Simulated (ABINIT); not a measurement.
Related calculations, starting from WO3 (Pm-3m).

```xyz
4
Lattice="3.8062 0.0000 0.0000 0.0000 3.8062 0.0000 0.0000 0.0000 3.8062" Properties=species:S:1:pos:R:3 pbc="T T T"
W     0.0000    0.0000    0.0000
O     0.0000    0.0000    1.9031
O     0.0000    1.9031    0.0000
O     1.9031    0.0000    0.0000
```

The cell and positions are those that the Materials Project relaxed with its own functionals (PBE, PBE+U or r2SCAN), kept fixed. Spin-orbit coupling is left out unless a run names it.

One G0W0 run on LDA (4×4×4 mesh, 205 bands, screening to 179.6 eV, Godby-Needs plasmon pole) corrected all points of the mesh. The rows give the highest filled level at some of them and its correction, each set counted from its own valence top. Program: ABINIT 10.8.3.

| k point | LDA level (eV) | correction (eV) |
| --- | --- | --- |
| (0.500, 0.000, 0.000) | -1.083 | -0.075 |
| (0.250, 0.250, 0.250) | -0.623 | -0.038 |
| (0.500, 0.250, 0.250) | -0.4683 | -0.034 |
| (0.500, 0.500, 0.500) | 0 | 0.000 |

Question: Fit the values against the LDA level by a straight line and predict the withheld point, (0.250, 0.250, 0.000) (LDA level = -0.7499). How good is the prediction?

Least squares: the means are x = -0.5435 and y = -0.037 eV; Σ(x − x̄)(y − ȳ) = 0.04114 and Σ(x − x̄)² = 0.598, so the slope is 0.06879.

correction: 0.001 +0.0688 x eV, with an r.m.s. residual of 0.003 eV. It predicts -0.051 eV; the run gave -0.051 eV, a miss of +0.000 eV, 0 % of the range of the series. The prediction is good.

A rigid shift has slope zero. Here the highest filled band is stretched by 6.9 %, and over these points the correction spans 0.08 eV.

Limits: not at the basis limit; no spin-orbit coupling; coarse k mesh.

Wall times in the study that this comes from, which may hold more runs than are used here (ABINIT, LDA, WO3, 4 atoms, cutoff 36 Ha), all on 4 MPI ranks of Arm Neoverse V2, shared host:

| run | k-mesh | bands | screening cutoff | frequencies | wall time |
| --- | --- | --- | --- | --- | --- |
| SCF | 6×6×6 | – | – | – | 18 s |
| states at fixed density | 4×4×4 | 213 | – | – | 2 min |
| screening | 4×4×4 | 205 | 6.6 Ha | plasmon pole | 1.9 min |
| G0W0 self-energy | 4×4×4 | 205 | 6.6 Ha | plasmon pole | 14 min |

Each time is that of one step. Some steps read the files of earlier runs, which need not all be listed here.

[Paths, hosts, dates, memory and timing lines, banners, echoed tables and standing remarks are left out of the program output.]

[Logs are printed without paths, hosts, clocks, repeated set-up lines and the standing remarks that a program may print on its own settings, such as how far it seeks lower states.]

[Runs of the session that timed out or met a known fault of the program may be left out.]

[Hosts, paths, dates, database ids (printed as entryN), source tags and the programs' standing remarks are cut or masked in the printed files.]

[G0W0 gaps are taken among the corrected bands and points alone; a level outside them can change the order at an edge.]

[Where the unnamed code stands beside ABINIT at settings called matched, ABINIT's density can come from a denser mesh and the files from another edition; pairs whose starting gaps differed by over 0.03 eV were left out, so agreement reads better than it is.]
